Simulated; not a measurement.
# Bands by layer and vacuum level of the (100) face of CsCl-type LaMg (slab La2Mg3), part 2 of 3

How far below the vacuum do the levels of the (100) face of CsCl-type LaMg (slab La2Mg3) lie, and where along the normal do they sit?

DFT, PBEsol+U, plane-wave PAW, default files, scalar-relativistic (the session's first sound run).

So far, work function, upper face (eV): step 2 (relaxing the atoms) 3.44.

## Step 3: Bands by layer (continued)

Peaks of A(k,E) at the labelled points: for each region the eleven nearest the zero at most, each over 6 % of that point's highest, and the highest may be left out; weight and spread sum the levels within three half widths or 0.3 eV, so near peaks share levels. Peaks of the spectral function, the first 40 of 91 rows:

```
point  weight on  E (eV)  A (1/eV)  weight near the peak  rms spread of levels (eV)
    M      total   -2.68     6.434                     1                          0
    M      total   -2.08     6.458                     1                          0
    M      total   -1.18     12.48                     2                          0
    M      total   -0.06     12.73                     2                          0
    M      total    0.54     6.556                     1                          0
    M      total     0.9     8.081                     3                      0.065
    M      total    1.02     13.22                     3                      0.065
    M      total    1.72     6.541                     1                          0
    M      total    2.32     6.499                     1                          0
    M        top   -2.68     2.079                 0.323                          0
    M        top   -2.08     2.671                 0.416                          0
    M        top   -1.18     2.633                  0.42                          0
    M        top   -0.06     5.536                 0.873                          0
    M        top    0.54     1.636                 0.242                          0
    M        top     0.9      2.86                 1.078                      0.064
    M        top    1.02     4.783                 1.078                      0.064
    M        top    1.72     2.852                 0.438                          0
    M        top    2.32     2.917                  0.45                          0
    M     middle   -2.68      2.27                 0.354                          0
    M     middle   -2.08     1.111                 0.168                          0
    M     middle   -1.18     7.207                 1.159                          0
    M     middle   -0.06     1.654                 0.254                          0
    M     middle    0.54     3.284                 0.516                          0
    M     middle     0.9     2.359                 0.842                      0.065
    M     middle    1.02      3.65                 0.842                      0.065
    M     middle    1.72     0.832                 0.124                          0
    M     middle    2.32     0.665                 0.099                          0
    Γ      total   -3.72     6.333                     1                          0
    Γ      total   -2.42     6.379                     1                          0
    Γ      total   -1.38     6.289                     1                          0
    Γ      total   -0.58     7.548                     2                      0.057
    Γ      total   -0.48     7.497                     2                      0.057
    Γ      total   -0.08     6.528                     1                          0
    Γ      total    1.58     13.14                     3                      0.091
    Γ      total    1.78      7.35                     3                      0.091
    Γ      total     2.1     6.678                     1                          0
    Γ      total    2.66      12.5                     2                          0
    Γ        top   -3.72     2.913                 0.461                          0
    Γ        top   -2.42     2.183                 0.342                          0
    Γ        top   -1.38       2.5                 0.398                          0
```

The DOS has structure finer than the step of the table below, so its rows give means over 1 eV, whole bins alone (the curve runs from -18.9 to 3.42 eV). Peaks (eV: height): total -16.8: 21.0, -2.4: 5.58, -0.3: 7.40, 2.0: 9.80; La 5d -2.5: 1.91, -0.3: 5.46, 1.2: 4.65, 2.0: 5.14; Mg 3s -2.4: 3.18, -0.5: 0.495, 2.1: 1.27; La 6s -3.4: 0.661, -2.8: 0.657, -0.9: 0.735, -0.5: 0.848; Mg 3p* 0.2: 0.757, 2.1: 1.56.

* holds the states left over by the projection beside any projected weight of its own, shared among the starred shells. DOS against E, zero at the Fermi level; means over each step; 7 of 8 lines; values in states/eV/cell:

```
E (eV)   total    La 5d    Mg 3s    La 6s   Mg 3p*  La 6p*    La 4f
   -18       0        0        0        0        0       0        0
   -17    9.83   0.0597   0.0780   0.0359   3.0e-5       0  0.00148
   -16    2.17  0.00854  0.00247  0.00470   3.3e-6       0   3.8e-4
   -15       0        0        0        0        0       0        0
   -14       0        0        0        0        0       0        0
   -13       0        0        0        0        0       0        0
   -12       0        0        0        0        0       0        0
   -11       0        0        0        0        0       0        0
   -10       0        0        0        0        0       0        0
    -9       0        0        0        0        0       0        0
    -8       0        0        0        0        0       0        0
    -7       0        0        0        0        0       0        0
    -6       0        0        0        0        0       0        0
    -5  0.0267   1.0e-4  0.00926   0.0170   6.8e-5  2.1e-4        0
    -4   0.606   0.0123    0.242    0.337  0.00158  0.0124   8.2e-5
    -3    2.00    0.447    0.933    0.552  0.00847  0.0533  0.00203
    -2    3.37     1.39     1.63    0.235   0.0363  0.0717  0.00774
    -1    2.64     1.63    0.288    0.503    0.118  0.0963   0.0124
     0    5.69     4.12    0.204    0.321    0.581   0.418   0.0453
     1    4.54     2.98    0.388    0.164    0.544   0.380   0.0826
     2    7.02     3.75    0.773    0.475     1.11   0.748    0.172
```

Simulated valence spectra by photon energy, shown to 13 eV, since a deeper line would dwarf them at some energies; the 100 % can be that line's tail at the edge; this run's widths, added to any smearing of the DOS itself: Gaussian 0.6 eV, Lorentzian 0.05 eV. Table of intensity by binding energy, zero at the Fermi level; values in % of the maximum within 13 eV:

```
binding energy (eV)  21.2 eV  40.8 eV  1486.7 eV  2984.3 eV  5414.7 eV
               -1.0    0.572    0.595      0.607      0.624      0.649
               -0.5     5.00     4.98       4.94       4.89       4.77
                0.0     60.8     60.4       59.8       59.2       57.6
                0.5     92.6     93.1       93.8       94.5       95.9
                1.0     42.9     44.5       46.1       48.0       51.9
                1.5     23.9     27.1       27.1       28.0       29.9
                2.0     40.6     52.4       51.0       52.8       56.4
                2.5     38.5     51.1       52.7       56.1       63.1
                3.0     11.5     17.4       20.5       24.3       32.2
                3.5     2.91     6.89       9.78       13.3       20.8
                4.0     1.02     2.91       5.09       7.39       12.3
                4.5    0.389     1.14       2.24       3.33       5.66
                5.0    0.130    0.253      0.400      0.557      0.873
                5.5   0.0810    0.130      0.172      0.224      0.311
                6.0   0.0619    0.104      0.142      0.188      0.262
                6.5   0.0494   0.0899      0.127      0.173      0.246
                7.0   0.0405   0.0812      0.120      0.169      0.243
                7.5   0.0338   0.0763      0.118      0.170      0.250
                8.0   0.0288   0.0740      0.120      0.177      0.263
                8.5   0.0248   0.0740      0.125      0.188      0.283
                9.0   0.0216   0.0761      0.134      0.205      0.311
                9.5   0.0190   0.0802      0.146      0.226      0.346
               10.0   0.0168   0.0865      0.162      0.255      0.392
               10.5   0.0150   0.0957      0.184      0.291      0.451
               11.0   0.0135    0.108      0.212      0.339      0.528
               11.5        -    0.126      0.250      0.403      0.630
               12.0        -    0.150      0.303      0.490      0.767
               12.5        -    0.184      0.376      0.611      0.959
```

Maxima picked by a test of local sharpness, so broad peaks and shoulders can be missing; peaks within 0.45 eV of a curve's cut are left out. Valence peaks, by row:

```
photon energy (eV)  binding energy (eV)  height (% of the maximum within 13 eV)  main shell  its share (%)
              21.2                 2.25                                   44.51       La 5d          91.13
              21.2                 0.35                                     100       La 5d          98.83
              40.8                 16.7                                   435.7       La 5p          99.34
              40.8                 2.25                                   58.88       La 5d          65.13
              40.8                 0.35                                     100       La 5d          93.42
              1487                 16.7                                   921.5       La 5p          99.65
              1487                  2.3                                   58.55       La 5d          63.49
              1487                 0.35                                     100       La 5d           91.4
              2984                 16.7                                    1516       La 5p          99.77
              2984                  2.3                                   61.35       La 5d           58.3
              2984                 0.35                                     100       La 5d          87.95
              5415                 16.7                                    2393       La 5p          99.83
              5415                  2.3                                   67.15       La 5d          48.05
              5415                  0.4                                     100       La 5d          78.67
```

From the Fermi level. Planar mean, electrostatic potential against z:

```
z (Å)  planar mean, electrostatic potential (eV)
  0.0                                       3.47
  0.5                                       3.47
  1.0                                       3.47
  1.5                                       3.47
  2.0                                       3.47
  2.5                                       3.47
  3.0                                       3.47
  3.5                                       3.46
  4.0                                       3.44
  4.5                                       3.39
  5.0                                       3.23
  5.5                                       2.78
  6.0                                       1.62
  6.5                                      -1.43
  7.0                                      -5.46
  7.5                                      -2.82
  8.0                                      -2.33
  8.5                                      -7.28
  9.0                                      -8.85
  9.5                                      -7.38
 10.0                                      -2.33
 10.5                                      -2.67
 11.0                                      -5.25
 11.5                                      -2.22
 12.0                                      -2.79
 12.5                                      -7.86
 13.0                                      -8.85
 13.5                                      -6.59
 14.0                                      -1.99
 14.5                                      -3.33
 15.0                                      -5.21
 15.5                                     -0.738
 16.0                                       1.84
 16.5                                       2.87
 17.0                                       3.26
 17.5                                       3.40
 18.0                                       3.45
 18.5                                       3.46
 19.0                                       3.47
 19.5                                       3.47
 20.0                                       3.47
 20.5                                       3.47
 21.0                                       3.47
 21.5                                       3.47
```

The intensity, Mg L2,3 has structure finer than the step of the table below, so its rows give means over 1 eV, whole bins alone (the curve runs from -18.9 to 1.43 eV). Peaks (eV: height): -2.4: 99.6.

Shapes are the site's partial DOS without matrix elements, which overweights lines from ligand s bands. Intensity, Mg L2,3 against emission energy less the core level's binding energy, zero at the Fermi level; means over each step:

```
emission energy less the core level's binding energy (eV)  intensity, Mg L2,3 (% of the unpolarised maximum)
                                                      -18                                            0.00154
                                                      -17                                               2.84
                                                      -16                                              0.175
                                                      -15                                             2.8e-4
                                                      -14                                             2.1e-4
                                                      -13                                             2.1e-4
                                                      -12                                             2.3e-4
                                                      -11                                             2.8e-4
                                                      -10                                             3.5e-4
                                                       -9                                             4.7e-4
                                                       -8                                             6.6e-4
                                                       -7                                            0.00100
                                                       -6                                            0.00179
                                                       -5                                              0.500
                                                       -4                                               9.22
                                                       -3                                               36.2
                                                       -2                                               59.4
                                                       -1                                               11.1
                                                        0                                               5.53
```

Sums over each group's atoms; left-over states aren't shared out by site. Site centres, by row:

```
       group  element  shell  occupied states  centre of occupied part (eV)  centre up to the window's top (eV)
     layer 1       Mg     3s              1.2                        -2.445                              -1.094
     layer 2       La     6s           0.9715                         -2.45                               -1.06
     layer 2       La     5p            5.901                        -16.69                              -16.69
     layer 2       La     5d            2.999                        -1.217                              0.5732
     layer 2       La     4f          0.02404                         -1.43                               2.199
     layer 3       Mg     3s           0.9379                        -3.203                              -1.882
other layers       La     6s           0.9715                         -2.45                               -1.06
other layers       La     5p            5.901                        -16.69                              -16.69
other layers       La     5d            2.999                        -1.217                              0.5732
other layers       La     4f          0.02404                         -1.43                               2.199
other layers       Mg     3s              1.2                        -2.445                              -1.094
```

Shapes are the site's partial DOS without matrix elements, which overweights lines from ligand s bands. Emission peaks, by row:

```
   line  energy (eV)  height (%)
Mg L2,3       -16.85       6.155
Mg L2,3        -3.25        23.6
Mg L2,3        -2.35         100
Mg L2,3        -1.05       13.93
Mg L2,3        -0.45       15.32
```

The spectra weight each projected shell by its atomic cross section (Dirac–Hartree–Slater) and angular factor, for linear light with the analyser at 0° from the polarisation. Broadening, on top of any smearing of the DOS itself: a Gaussian of 0.6 eV and a Lorentzian of 0.05 eV plus 0 times the binding energy (full widths), Fermi edge at 300 K. Each atom is damped by exp[−depth/(λ cos θ)], θ = 60° from the normal, λ from the universal curve. Curves are cut 10 eV under the photon energy, above any shell that the free atom's threshold puts out of reach, or at the lower edge of the window: 11.2 eV at 21.2 eV, 18.9 eV at 40.8 eV, 18.9 eV at 1486.7 eV, 18.9 eV at 2984.3 eV and 18.9 eV at 5414.7 eV. A star in tables and legends marks shells that hold the states left over by the projection (2.9 % of the filled ones), a stand-in for orbitals that the files don't project on. Dipole terms alone, which is rough above 3 keV; no background, satellites or final-state effects.

How the area divides among the shells (%):

```
shell  21.2 eV  40.8 eV  1486.7 eV  2984.3 eV  5414.7 eV
Mg 3s      3.6      5.6        3.0        2.2        1.8
La 6s      0.3      0.5        1.5        1.7        2.3
La 5p      0.0     66.7       80.5       86.6       90.3
La 5d     95.6     26.6       14.8        9.3        5.5
```

Cross sections used, in Mb an electron:

```
shell  21.2 eV  40.8 eV  1486.7 eV  2984.3 eV  5414.7 eV
Mg 3s     0.12    0.085     1.8e-4     3.1e-5     6.3e-6
La 6s    0.022    0.023     1.6e-4     4.4e-5     1.4e-5
La 5p        -     0.55     0.0016     4.0e-4     1.1e-4
La 5d      3.4     0.48     6.5e-4     1.0e-4     1.6e-5
```

Regions along c: top from 12.4 to 18.9 Å, middle from 9.5 to 12.4 Å.

States with weight above 0.08 nearest the zero at M of the zone, within the window kept, -4.5 to 3.1 eV (levels that the program groups as degenerate share a row):

```
E (eV)  weight, total  weight, top  weight, middle
 -2.68           1.00         0.32            0.35
 -2.08           1.00         0.42            0.17
 -1.17           2.00         0.42            1.16
 -0.07           2.00         0.87            0.25
  0.53           1.00         0.24            0.52
  0.89           1.00         0.35            0.29
  1.03           2.00         0.73            0.55
  1.72           1.00         0.44            0.12
  2.32           1.00         0.45            0.10
```

States with weight above 0.08 nearest the zero at Γ of the zone, within the window kept, -4.5 to 3.1 eV (levels that the program groups as degenerate share a row):

```
E (eV)  weight, total  weight, top  weight, middle
 -3.71           1.00         0.46            0.08
 -2.42           1.00         0.34            0.32
 -1.37           1.00         0.40            0.20
 -0.58           1.00         0.33            0.34
 -0.47           1.00         0.36            0.27
 -0.08           1.00         0.41            0.17
  1.58           2.00         0.47            1.06
  1.78           1.00         0.41            0.14
  2.11           1.00         0.42            0.10
  2.65           2.00         0.77            0.47
```

States with weight above 0.08 nearest the zero at X of the zone, within the window kept, -4.5 to 3.1 eV (levels that the program groups as degenerate share a row):

```
E (eV)  weight, total  weight, top  weight, middle
 -1.93           1.00         0.27            0.46
 -1.82           1.00         0.40            0.19
 -1.04           1.00         0.45            0.10
  0.33           1.00         0.39            0.22
  0.62           1.00         0.28            0.43
  0.66           1.00         0.42            0.16
  0.95           1.00         0.26            0.49
  1.34           1.00         0.36            0.28
  1.69           1.00         0.41            0.17
  1.77           1.00         0.45            0.09
```

The largest force component on a free atom is 0.022 eV/Å, so the atoms are at rest for these settings too. The work function differs by 0.03 eV from that of the relaxation's coarser mesh, a measure of the mesh error. At the Fermi level the DOS is 4.66 states/eV a cell, and on the broadened curves La 5d holds 75 % of the total there.

Measured cost: 35 s on 2 threads of Arm Neoverse V1, shared host (SCF, states at listed k-points, fields at the nuclei and DOS, PBEsol+U, La2Mg3, 5 atoms, k-mesh 10×10×1, cutoff 420 eV).

(Continued in part 3 of 3.)

[Logs are printed without paths, hosts, clocks, repeated set-up lines and the standing remarks that a program may print on its own settings, such as how far it seeks lower states.]

[Hosts, paths, dates, database ids (printed as entryN), source tags and the programs' standing remarks are cut or masked in the printed files.]

[Maps of the electrostatic potential energy from the program leave out the sawtooth potential of an applied field or a dipole correction, so their vacuum need not be flat; work functions include it.]
